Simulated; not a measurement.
# Collinear magnetic orders of La2NiO4

Wanted: the moments of La2NiO4 and the energy of each order that was tried.

Main program and level: unnamed code; PBEsol with U = 3.6 eV on Ni d; plane-wave spin-polarised DFT, collinear, default PAW files, self-consistent single point.

## Step 1: The structure

Symmetry: I4/mmm, No. 139, tetragonal system. Conventional cell: a = 3.876 Å, b = 3.876 Å, c = 12.683 Å, α = 90.00°, β = 90.00°, γ = 90.00°. La has 9 O at 2.32 to 2.79 Å nearest. Nearest to Ni lie 6 O at 1.94 to 2.28 Å. Nearest to O lie 2 Ni at 1.94 Å and 4 La at 2.61 Å. O has 1 Ni at 2.28 Å and 5 La at 2.32 to 2.79 Å nearest. Farther neighbours and most contacts between anions are not listed.

As a file:

```cif
data_structure
_symmetry_space_group_name_H-M 'I4/mmm'
_symmetry_Int_Tables_number 139
_cell_length_a 3.8760
_cell_length_b 3.8760
_cell_length_c 12.6830
_cell_angle_alpha 90.000
_cell_angle_beta 90.000
_cell_angle_gamma 90.000
_cell_volume 190.54
loop_
_atom_site_label
_atom_site_type_symbol
_atom_site_symmetry_multiplicity
_atom_site_Wyckoff_symbol
_atom_site_fract_x
_atom_site_fract_y
_atom_site_fract_z
_atom_site_occupancy
La1 La 4 e 0.00000 0.00000 0.36250 1
Ni1 Ni 2 a 0.00000 0.00000 0.00000 1
O1 O 4 c 0.00000 0.50000 0.00000 1
O2 O 4 e 0.00000 0.00000 0.17970 1
```

## Step 2: Run 1 (ferro +)

The first start has every moment pointing the same way.

input.yaml

```yaml
crystal:
  lattice:
    - [-1.938, 1.938, 6.3415]
    - [1.938, -1.938, 6.3415]
    - [1.938, 1.938, -6.3415]
  atoms:
    - { symbol: La, position: [0.3625, 0.3625, 0.0] }
    - { symbol: La, position: [0.6375, 0.6375, 0.0] }
    - { symbol: Ni, position: [0.0, 0.0, 0.0], spin: 2.0 }
    - { symbol: O, position: [0.5, 0.0, 0.5] }
    - { symbol: O, position: [0.0, 0.5, 0.5] }
    - { symbol: O, position: [0.1797, 0.1797, 0.0] }
    - { symbol: O, position: [0.8203, 0.8203, 0.0] }
magnetization:
  spin_polarized: true
kpoints:
  mp_grid: { grid: [10, 10, 10] }
hamiltonian:
  xc: pbesol
  hubbard:
    sites: [{ species: Ni, l: d, u_eff: 3.6 }]
    projectors: ortho-atomic
scf:
  occupations: { method: fermi_dirac, width: 0.02 }
checkpoint:
  write: ground.run
  compress: false
  write_wavefunctions: false
  write_every: 100000
```

Run with:

```sh
> dft run input.yaml --threads 4 --pin off --max-ram 8192MiB --backend cpu --events-out ev --progress --plain --runs-dir out
```

Numbers of over 12 decimals in the logs are rounded to 6 here.

The log of the run:

```text
basis.fft_grid_basis auto: the FFT boxes are laid along the combinations [[1, 0, 1], [0, 1, 1], [0, 0, 1]] of the cell's own vectors, 3.876, 3.876 and 6.908 Å long. The dense box has 27×27×48 points. Along the cell's own vectors, as sized, it would have 48×48×48, 3.16 times as many. Of the 16 symmetry operations that the crystal satisfies within crystal.symmetry.tolerance (time reversal apart; of a slab, those that k [...]
Engine: dft, aarch64-unknown-linux-gnu
Pseudopotentials: kind: paw
Pseudopotential: La, paw, valence charge 11, recommended cutoff 420 eV (normal), La.paw
Pseudopotential: Ni, paw, valence charge 18, recommended cutoff 420 eV (normal), Ni.paw
Pseudopotential: O, paw, valence charge 6, recommended cutoff 420 eV (normal), O.paw
Functional definition: PBEsol
  exchange = pbesol_x
  correlation = pbesol_c
Crystal: 7 atoms, lattice volume = 95.271 Å³
Basis set: ecut = 420 eV, 1905 PW (Γ), FFT grids on a1+a3, a2+a3, a3
Bands: 40, of which v1, the nominal top of the filled ones, is band 32 counted from 1 (31 counted from 0)
Symmetry: 16 space group operations
Space group: I4/mmm (ITA 139), of the structure as read, at distance tolerance 4.6e-5 Å
Magnetic group: BNS 139.531 (UNI 1191), of the structure as read, at distance tolerance 4.6e-5 Å
k-points: 102 of 1000
Non-local potential: La, projectors of the file, l = 0: 3, l = 1: 2, l = 2: 2, l = 3: 3
Non-local potential: Ni, projectors of the file, l = 0: 3, l = 1: 2, l = 2: 3, l = 3: 1
Non-local potential: O, projectors of the file, l = 0: 2, l = 1: 2, l = 2: 1
PAW form: soft (Blöchl's): semilocal exchange-correlation on the pseudo side does not see the compensation charge
PAW frozen core: La, regenerated for the run's functional, and the local potential with it (the file was generated under x = pbe(κ = 0.804, μ = 0.219515), c = pbe(β = 0.066725))
PAW frozen core: Ni, regenerated for the run's functional, and the local potential with it (the file was generated under x = pbe(κ = 0.804, μ = 0.219515), c = pbe(β = 0.066725))
PAW frozen core: O, regenerated for the run's functional, and the local potential with it (the file was generated under x = pbe(κ = 0.804, μ = 0.219515), c = pbe(β = 0.066725))
PAW one-centre angular grid: La, 590 points (default); XC on 64 Gauss nodes
PAW one-centre angular grid: Ni, 590 points (default); XC on 64 Gauss nodes
PAW one-centre angular grid: O, 110 points (default); XC on 64 Gauss nodes
Initial density: superposition of atomic densities (chi_scale 0.1, normalization cell, long waves kept (reshape's long-wave potential 0.05 eV rms))
Starting moments: Σ|m| = 2 μB on 1 of 7 sites
Initial wavefunctions: pseudopotential atomic-orbital guess
Functional: x = pbesol(κ = 0.804, μ = 0.123457), c = pbesol(β = 0.046)
SCF iter   1: F=—  HF=-20379.229729 eV  |F-HF|=—  |Δ(HF+E_count)|=         —  Δρ=1.38e-1 (↑4.92e-2 ↓1.38e-1)  dr2=1.94e1  dr2_m=3.57e0  M=0.811 μB ∫|m|=0.834 μB  β_m=0.30  ethr=3.10e-3  ⟨swp⟩=4.3  Hψ=27988  notcnv=0
preconditioner: auto → Kerker (q_TF=auto, 2.553 Å⁻¹)  [metal: Δε(μ)=0.013 eV  Ē_g=10.115 eV  σ=0.020 eV  W_gap=0.16  n_scr=32 (ndim 8)  ℏωp=27.4 eV  f_vac=0.000  D(μ)=1.26/eV (n_scr^D=2)]
spin=Collinear: Kerker preconditioning applied to the charge; magnetization (m = ρ↑ − ρ↓) channel mixes plain (no charge-response kernel on spin).
SCF iter   2: F=—  HF=-20377.280292 eV  |F-HF|=—  |Δ(HF+E_count)|=    1.95e0  Δρ=3.12e-2 (↑2.70e-2 ↓3.12e-2)  dr2=1.18e0  dr2_m=2.05e-1  M=1.463 μB ∫|m|=1.543 μB  β_m=0.30  ethr=3.10e-3  ⟨swp⟩=3.9  Hψ=19625  notcnv=0  defer=451
SCF iter   3: F=—  HF=-20377.467815 eV  |F-HF|=—  |Δ(HF+E_count)|=   1.88e-1  Δρ=2.37e-2 (↑1.26e-2 ↓2.37e-2)  dr2=4.83e-1  dr2_m=1.22e-1  M=1.513 μB ∫|m|=1.551 μB  β_m=0.30  ethr=1.85e-3  ⟨swp⟩=3.4  Hψ=15616  notcnv=0  defer=438
SCF iter   4: F=—  HF=-20377.658205 eV  |F-HF|=—  |Δ(HF+E_count)|=   1.90e-1  Δρ=1.39e-2 (↑7.81e-3 ↓1.39e-2)  dr2=1.70e-1  dr2_m=5.91e-2  M=1.580 μB ∫|m|=1.618 μB  β_m=1.00  ethr=7.55e-4  ⟨swp⟩=4.2  Hψ=13229  notcnv=0  defer=448
SCF iter   5: F=—  HF=-20377.788594 eV  |F-HF|=—  |Δ(HF+E_count)|=   1.30e-1  Δρ=1.21e-2 (↑6.96e-3 ↓1.21e-2)  dr2=8.49e-2  dr2_m=5.84e-2  M=1.746 μB ∫|m|=1.799 μB  β_m=1.00  ethr=2.66e-4  ⟨swp⟩=5.2  Hψ=17224  notcnv=0  defer=451
SCF iter   6: F=—  HF=-20377.879581 eV  |F-HF|=—  |Δ(HF+E_count)|=   9.10e-2  Δρ=8.53e-3 (↑3.94e-3 ↓8.53e-3)  dr2=7.67e-2  dr2_m=1.78e-2  M=1.846 μB ∫|m|=1.898 μB  β_m=1.00  ethr=1.33e-4  ⟨swp⟩=3.2  Hψ=13008  notcnv=0  defer=439
SCF iter   7: F=—  HF=-20377.937070 eV  |F-HF|=—  |Δ(HF+E_count)|=   5.75e-2  Δρ=5.45e-3 (↑2.80e-3 ↓5.45e-3)  dr2=3.00e-2  dr2_m=2.15e-3  M=1.826 μB ∫|m|=1.878 μB  β_m=0.30  ethr=1.20e-4  ⟨swp⟩=3.0  Hψ=15049  notcnv=0  defer=444
SCF iter   8: F=—  HF=-20377.978900 eV  |F-HF|=—  |Δ(HF+E_count)|=   4.18e-2  Δρ=2.05e-3 (↑1.01e-3 ↓2.05e-3)  dr2=6.08e-3  dr2_m=1.42e-3  M=1.855 μB ∫|m|=1.908 μB  β_m=1.00  ethr=4.68e-5  ⟨swp⟩=3.4  Hψ=17461  notcnv=0  defer=434
SCF iter   9: F=—  HF=-20378.014632 eV  |F-HF|=—  |Δ(HF+E_count)|=   3.57e-2  Δρ=7.66e-3 (↑2.81e-3 ↓7.66e-3)  dr2=5.61e-2  dr2_m=1.38e-2  M=1.936 μB ∫|m|=1.989 μB  β_m=1.00  ethr=9.50e-6  ⟨swp⟩=3.2  Hψ=15573  notcnv=0  defer=433
SCF iter  10: F=—  HF=-20378.024908 eV  |F-HF|=—  |Δ(HF+E_count)|=   1.03e-2  Δρ=2.87e-3 (↑2.10e-3 ↓2.87e-3)  dr2=2.28e-2  dr2_m=2.53e-4  M=1.943 μB ∫|m|=1.997 μB  β_m=1.00  ethr=9.50e-6  ⟨swp⟩=2.5  Hψ=15719  notcnv=0  defer=429
[...]
spin-set hold released at iteration 11 (site moments contracting): the magnetisation degrees of freedom join the quasi-Newton model from the next iteration; the mixer history was flushed
[...]
SCF iter  19: F=—  HF=-20378.061234 eV  |F-HF|=—  |Δ(HF+E_count)|=   1.16e-5  Δρ=4.41e-5 (↑4.41e-5 ↓3.34e-5)  dr2=2.16e-6  dr2_m=8.42e-7  M=1.970 μB ∫|m|=2.027 μB  β_m=0.73  ethr=1.39e-7  ⟨swp⟩=2.0  Hψ=12552  notcnv=0  defer=482
SCF iter  20: F=—  HF=-20378.061234 eV  |F-HF|=—  |Δ(HF+E_count)|=         —  Δρ=1.15e-5 (↑1.15e-5 ↓1.13e-5)  dr2=3.73e-7  dr2_m=5.49e-8  M=1.970 μB ∫|m|=2.027 μB  β_m=1.00  ethr=3.38e-9  ⟨swp⟩=2.0  Hψ=14014  notcnv=0  defer=482
Mixer restart at iter 20: flushing history
SCF iter  21: F=—  HF=-20377.097166 eV  |F-HF|=—  |Δ(HF+E_count)|=         —  Δρ=3.81e-2 (↑1.20e-2 ↓3.81e-2)  dr2=7.88e-1  dr2_m=4.64e-1  M=1.576 μB ∫|m|=1.651 μB  ethr=7.81e-5  ⟨swp⟩=3.2  Hψ=13550  notcnv=0  defer=477
Mixer restart at iter 21: flushing history
SCF iter  22: F=—  HF=-20378.061234 eV  |F-HF|=—  |Δ(HF+E_count)|=         —  Δρ=1.21e-5 (↑1.21e-5 ↓9.99e-6)  dr2=3.36e-7  dr2_m=5.35e-8  M=1.970 μB ∫|m|=2.027 μB  β_m=0.73  ethr=5.83e-10  ⟨swp⟩=8.5  Hψ=31898  notcnv=0  defer=428
SCF iter  23: F=—  HF=-20378.061234 eV  |F-HF|=—  |Δ(HF+E_count)|=   3.13e-8  Δρ=1.14e-5 (↑8.94e-6 ↓1.14e-5)  dr2=1.66e-7  dr2_m=1.01e-8  M=1.971 μB ∫|m|=2.027 μB  β_m=0.70  ethr=5.25e-10  ⟨swp⟩=2.0  Hψ=16158  notcnv=0  defer=422
iter 24 met the thresholds in force, and the SCF goes on: an eigenvalue changes by 1.89 meV, over its tolerance of 0.50 meV (output.eigenvalues, Limitations)
SCF iter  24: F=-20378.061234 eV  HF=-20378.061234 eV  |F-HF|=7.11e-8  |Δ(HF+E_count)|=   4.58e-9  Δρ=5.50e-6 (↑5.50e-6 ↓4.12e-6)  dr2=6.83e-8  dr2_m=5.67e-9  M=1.971 μB ∫|m|=2.027 μB  β_m=0.65  ethr=1.56e-10  ⟨swp⟩=1.9  Hψ=23330  notcnv=0
SCF iter  25: F=-20378.061234 eV  HF=-20378.061234 eV  |F-HF|=1.01e-8  |Δ(HF+E_count)|=   7.25e-9  Δρ=2.45e-6 (↑2.16e-6 ↓2.45e-6)  dr2=1.66e-8  dr2_m=1.15e-9  M=1.971 μB ∫|m|=2.027 μB  ethr=1.07e-10  ⟨swp⟩=1.1  Hψ=21347  notcnv=0
SCF 1 converged in 25 iterations: F = -20378.061234 eV  dr2 = 1.66e-8
  greatest PAW one-centre occupation: 1.002 electrons in one spin orbital (limit 2), on the Ni atom at site 2 (counted from 0), in its partial waves of l = 1
SCF converged after 25 iterations
an eigenvalue changed by more than its tolerance at an iteration that met the thresholds in force, so the SCF went on 1 time: the last check found none over its tolerance
Magnetization: 1.9705 μB (32.9853 up, 31.0147 down)
Absolute magnetization: 2.0266 μB (∫|ρ↑−ρ↓|, with the PAW one-centre terms)
Spin contamination: 0.0096 ħ² per cell (⟨S²⟩ above its minimum at these occupations)
Per-site moments (μB) at R_I (Å): [(0.00256114, 0.956362), (0.00256114, 0.956362), (1.576897, 0.799425), (0.088337, 0.799425), (0.088337, 0.799425), (0.063911, 0.94014322875), (0.063911, 0.940143)]
Free energy (F): -20378.061234 eV
Harris-Foulkes:  -20378.061234 eV  (|F-HF|=1.01e-8)
Internal energy: -20378.060439 eV  (E = F + TS)
E sigma→0 (E₀):  -20378.060836 eV
Entropy (-TS):   -0.000795 eV (-0.114 meV/atom)
Fermi energy:    13.735986 eV
--- Per-component energies (eV) ---
  E_band       = -342.764327
  E_kinetic    = 1357.486368
  E_local      = -7232.004124  (includes V_loc(G=0)·N_el)
  E_nonlocal   = 1030.522738
  E_hartree    = 3044.107235
  E_xc         = -652.534242
  E_vxc        = -777.767800  (∫ρ·V_xc dr)
  E_hubbard    = 0.760939  (on-site DFT+U / exact-exchange correction)
  E_vhub       = -13.493010  (the Hubbard potential's part of the band-sum identity)
  E_paw        = -12862.402491  (= ΣΔE_a)
  E_vpaw       = -795.736895  (= ΣTr[D̂ρ^β])
  E_aug_tail   = 0.010113  (compensation charges beyond the density's cutoff)
  E_ewald      = -5064.684434
  E_core_change = 0.677459  (= ΣΔE_core)
  E_smearing   = -0.000795  (= −TS)
  E_closure    = 0.000000  (closes the sum)
  Σ components = -20378.061234   (vs F -20378.061234, Δ=0.00e0)
Occupation matrices written to <dir>
```

Elapsed: 34 s, on 4 threads of Arm Neoverse V2, shared host; peak memory 1.2 GiB; 2.1 min of CPU time.

Site moment by atom:

| atom | site moment (μB) |
| --- | --- |
| La1 | 0.00 |
| La2 | 0.00 |
| Ni3 | 1.58 |
| O4 | 0.09 |
| O5 | 0.09 |
| O6 | 0.06 |
| O7 | 0.06 |

The run ends ferromagnetic, with moments up to 1.58 μB.

## Step 3: Start 2: antiferro q=(0,0,1/2) +−

Wavevectors q are in fractions of the reciprocal vectors of the first cell as typed.

Opposed moments come next; the k mesh has the same density, so that energies compare.

To compare like with like, the orbital state of the lowest run so far is carried over.

The cell is doubled to 14 atoms to hold this order.

input.yaml

```yaml
crystal:
  lattice:
    - [-1.938, 1.938, 6.3415]
    - [1.938, -1.938, 6.3415]
    - [3.876, 3.876, -12.683]
  atoms:
    - { symbol: La, position: [0.3625, 0.3625, 0.0] }
    - { symbol: La, position: [0.3625, 0.3625, 0.5] }
    - { symbol: La, position: [0.6375, 0.6375, 0.0] }
    - { symbol: La, position: [0.6375, 0.6375, 0.5] }
    - { symbol: Ni, position: [0.0, 0.0, 0.0], spin: 2.0 }
    - { symbol: Ni, position: [0.0, 0.0, 0.5], spin: -2.0 }
    - { symbol: O, position: [0.5, 0.0, 0.25] }
    - { symbol: O, position: [0.5, 0.0, 0.75] }
    - { symbol: O, position: [0.0, 0.5, 0.25] }
    - { symbol: O, position: [0.0, 0.5, 0.75] }
    - { symbol: O, position: [0.1797, 0.1797, 0.0] }
    - { symbol: O, position: [0.1797, 0.1797, 0.5] }
    - { symbol: O, position: [0.8203, 0.8203, 0.0] }
    - { symbol: O, position: [0.8203, 0.8203, 0.5] }
magnetization:
  spin_polarized: true
kpoints:
  mp_grid: { grid: [10, 10, 5] }
hamiltonian:
  xc: pbesol
  hubbard:
    occupation_matrices:
      a2_more:
        matrix:
          - [0.9917, 0.0, 0.0, 0.0, 0.0]
          - [0.0, 0.9912, 0.0, 0.0, 0.0]
          - [0.0, 0.0, 0.9912, 0.0, 0.0]
          - [0.0, 0.0, 0.0, 0.986, 0.0]
          - [0.0, 0.0, 0.0, 0.0, 0.9925]
      a2_less:
        matrix:
          - [0.1849, 0.0, 0.0, 0.0, 0.0]
          - [0.0, 0.9859, 0.0, 0.0, 0.0]
          - [0.0, 0.0, 0.9859, 0.0, 0.0]
          - [0.0, 0.0, 0.0, 0.2449, 0.0]
          - [0.0, 0.0, 0.0, 0.0, 0.9875]
    sites:
      - { site: 4, l: d, u_eff: 3.6, starting_ns: [{ spin: up, occupation_matrix: a2_more }, { spin: down, occupation_matrix: a2_less }] }
      - { site: 5, l: d, u_eff: 3.6, starting_ns: [{ spin: up, occupation_matrix: a2_less }, { spin: down, occupation_matrix: a2_more }] }
    projectors: ortho-atomic
scf:
  occupations: { method: fermi_dirac, width: 0.02 }
  lower_state_search: "off"
checkpoint:
  write: ground.run
  compress: false
  write_wavefunctions: false
  write_every: 100000
```

The log of the run:

```text
[...]
Crystal: 14 atoms, lattice volume = 190.541 Å³
Basis set: ecut = 420 eV, 3743 PW (Γ), FFT grids on a1+a2+a3, a2, −a1+a2
Bands: 80, of which v1, the nominal top of the filled ones, is band 64 counted from 1 (63 counted from 0)
Symmetry: 8 space group operations
[...]
k-points: 93 of 500
[...]
Starting moments: Σ|m| = 4 μB on 2 of 14 sites
Starting magnetic order: antiferromagnet; a translation exchanges its spin sublattices: spin-degenerate at every k-point
[...]
SCF iter   1: F=—  HF=-40759.362196 eV  |F-HF|=—  |Δ(HF+E_count)|=         —  Δρ=7.39e-2 (↑7.39e-2 ↓7.39e-2)  dr2=2.41e1  dr2_m=2.17e0  M=0.000 μB ∫|m|=2.868 μB  β_m=0.30  ethr=3.10e-3  ⟨swp⟩=4.9  Hψ=25000  notcnv=0  defer=4
[...]
spin=Collinear: Resta preconditioning applied to the charge; magnetization (m = ρ↑ − ρ↓) channel mixes plain (no charge-response kernel on spin).
SCF iter   2: F=—  HF=-40756.180514 eV  |F-HF|=—  |Δ(HF+E_count)|=    3.18e0  Δρ=2.60e-2 (↑2.60e-2 ↓2.60e-2)  dr2=1.66e0  dr2_m=4.13e-1  M=0.000 μB ∫|m|=3.551 μB  β_m=0.30  ethr=3.10e-3  ⟨swp⟩=5.1  Hψ=17067  notcnv=0  defer=950
[...]
SCF iter  16: F=-40756.531364 eV  HF=-40756.531364 eV  |F-HF|=5.02e-10  |Δ(HF+E_count)|=   1.40e-9  Δρ=6.05e-7 (↑6.05e-7 ↓6.05e-7)  dr2=2.03e-9  dr2_m=4.22e-11  M=0.000 μB ∫|m|=3.647 μB  ethr=3.00e-11  ⟨swp⟩=1.6  Hψ=17351  notcnv=0
SCF 1 converged in 16 iterations: F = -40756.531364 eV  dr2 = 2.03e-9
[...]
SCF converged after 16 iterations
[...]
Magnetization: 0.0000 μB (64.0000 up, 64.0000 down)
Absolute magnetization: 3.6497 μB (∫|ρ↑−ρ↓|, with the PAW one-centre terms)
[...]
Per-site moments (μB) at R_I (Å): [(0.004411, 0.956362), (-0.004411, 0.956361615), (0.004411, 0.956362), (-0.004411, 0.956362), (1.480164, 0.799425), (-1.480164, 0.799425), (-6.686673055647505e-18, 0.799425), (1.6737006294116225e-17, 0.799425), (2.5132321625084784e-18, 0.799425), (1.6985278806525565e-17, 0.799425), (0.056543, 0.94014322875), (-0.056543, 0.940143), (0.056543, 0.940143), (-0.056543, 0.940143)]
Free energy (F): -40756.531364 eV
[...]
Internal energy: -40756.531364 eV  (E = F + TS)
E sigma→0 (E₀):  -40756.531364 eV
Fermi energy:    12.944399 eV
[...]
--- Specified on-site occupations, and those of the state reported ---
  electrons in the specified blocks: 16.6834 specified, 16.8026 found
  site 5 (l=d) ↑: largest change of an orbital's occupation 0.0687; electrons 3.3891 specified, 3.4624 found; spectral distance 0.0695
  site 4 (l=d) ↓: largest change of an orbital's occupation 0.0687; electrons 3.3891 specified, 3.4624 found; spectral distance 0.0695
[...]
Occupation matrices written to <dir>
```

Run time: 48 s. Hardware: 4 threads; peak memory 2.5 GiB.

Site moment by atom:

| atom | site moment (μB) |
| --- | --- |
| La1 | 0.00 |
| La2 | 0.00 |
| La3 | 0.00 |
| La4 | 0.00 |
| Ni5 | 1.48 |
| Ni6 | -1.48 |
| O7 | 0.00 |
| O8 | 0.00 |
| O9 | 0.00 |
| O10 | 0.00 |
| O11 | 0.06 |
| O12 | -0.06 |
| O13 | 0.06 |
| O14 | -0.06 |

The run ends antiferromagnetic, with moments up to 1.48 μB, 29.2 meV an atom below the first run in free energy.

(Continued in part 2 of 2.)

[Logs and program files are shortened in this print: banners, set-up blocks, solver, clock and traceback lines can be left out without a mark of their own.]

[Logs are printed without paths, hosts, clocks, repeated set-up lines and the standing remarks that a program may print on its own settings, such as how far it seeks lower states.]

[Hosts, paths, dates, database ids (printed as entryN), source tags and the programs' standing remarks are cut or masked in the printed files.]

[Where a cell is said to come from a database of computed structures, the database is the Materials Project.]
